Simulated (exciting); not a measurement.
Two BSE runs for the Ti K edge of BaTiO3, space group P4mm. Run A: exciting, all-electron LAPW+lo, PBEsol, exchange and screened direct term (singlet BSE), 4×4×3 shifted k points, 41 conduction bands, |G+q| up to 3 bohr⁻¹, full RPA screening with nempty = 65, Lorentzian half width 0.47 eV. Run B has a fault in its input.

Energy from the Kohn–Sham onset, core level to the lowest empty state found on the meshes used; one zero for both, scaled to A's maximum:

```
E (eV)     A     B
  -1.0  0.03  0.00
  -0.5  0.02  0.00
   0.0  0.02  0.00
   0.5  0.02  0.00
   1.0  0.03  0.00
   1.5  0.03  0.00
   2.0  0.05  0.00
   2.5  0.08  0.00
   3.0  0.10  0.00
   3.5  0.09  0.00
   4.0  0.08  0.00
   4.5  0.08  0.00
   5.0  0.07  0.00
   5.5  0.07  0.00
   6.0  0.07  0.00
   6.5  0.07  0.00
   7.0  0.07  0.00
   7.5  0.07  0.00
   8.0  0.09  0.00
   8.5  0.10  0.00
   9.0  0.10  0.00
   9.5  0.10  0.00
  10.0  0.12  0.00
  10.5  0.18  0.00
  11.0  0.21  0.00
  11.5  0.22  0.00
  12.0  0.26  0.00
  12.5  0.31  0.00
  13.0  0.42  0.00
  13.5  0.69  0.00
  14.0  0.98  0.00
  14.5  0.95  0.00
  15.0  0.88  0.00
  15.5  0.72  0.00
  16.0  0.55  0.00
  16.5  0.40  0.00
  17.0  0.35  0.00
  17.5  0.41  0.00
  18.0  0.49  0.00
  18.5  0.52  0.00
  19.0  0.39  0.00
  19.5  0.31  0.00
  20.0  0.32  0.00
  20.5  0.30  0.00
  21.0  0.38  0.00
  21.5  0.46  0.00
  22.0  0.50  0.00
  22.5  0.46  0.00
  23.0  0.44  0.00
  23.5  0.39  0.00
  24.0  0.42  0.00
  24.5  0.43  0.00
  25.0  0.48  0.00
  25.5  0.46  0.00
  26.0  0.36  0.00
  26.5  0.33  0.00
```

The database entry behind the starting cell differs from later determinations by our own check (c/a about 0.6 % short), so it need not match the best structure at ambient conditions.

Question: What most likely went wrong in run B?

Far too few conduction bands in the BSE (conduction bands from 41 to 1). Against run A the r.m.s. difference is 100 %. The highest maximum lies at 0.7 eV (0.00), against 14.2 eV (1.00). The first bright state moves from -1.05 to -0.66 eV. Transitions to the missing bands are absent and can't mix into the lines that are left. Other settings could leave a like mark; this is the change that was made.

Wall times in the study that this comes from, which may hold more runs than are used here (exciting, PBEsol, LAPW, BaTiO3, 5 atoms), all on 4 MPI ranks of Arm Neoverse V1, shared host:

| run | k-mesh | empty bands | runs | wall time |
| --- | --- | --- | --- | --- |
| SCF | 4×4×4 | – | 2 | 2.9 to 3 min each |
| core-level BSE | 4×4×3 | 41 | 1 | 26 min |
| core-level BSE, from stored matrix elements (altered settings) | 4×4×3 | 1 | 1 | 94 s |

Each time is that of one step. Some steps read the files of earlier runs, which need not all be listed here.

[Banner, clock and machine lines of the logs are left out without a mark of their own.]

[Logs are printed without paths, hosts, clocks, repeated set-up lines and the standing remarks that a program may print on its own settings, such as how far it seeks lower states.]

[Hosts, paths, dates, database ids (printed as entryN), source tags and the programs' standing remarks are cut or masked in the printed files.]
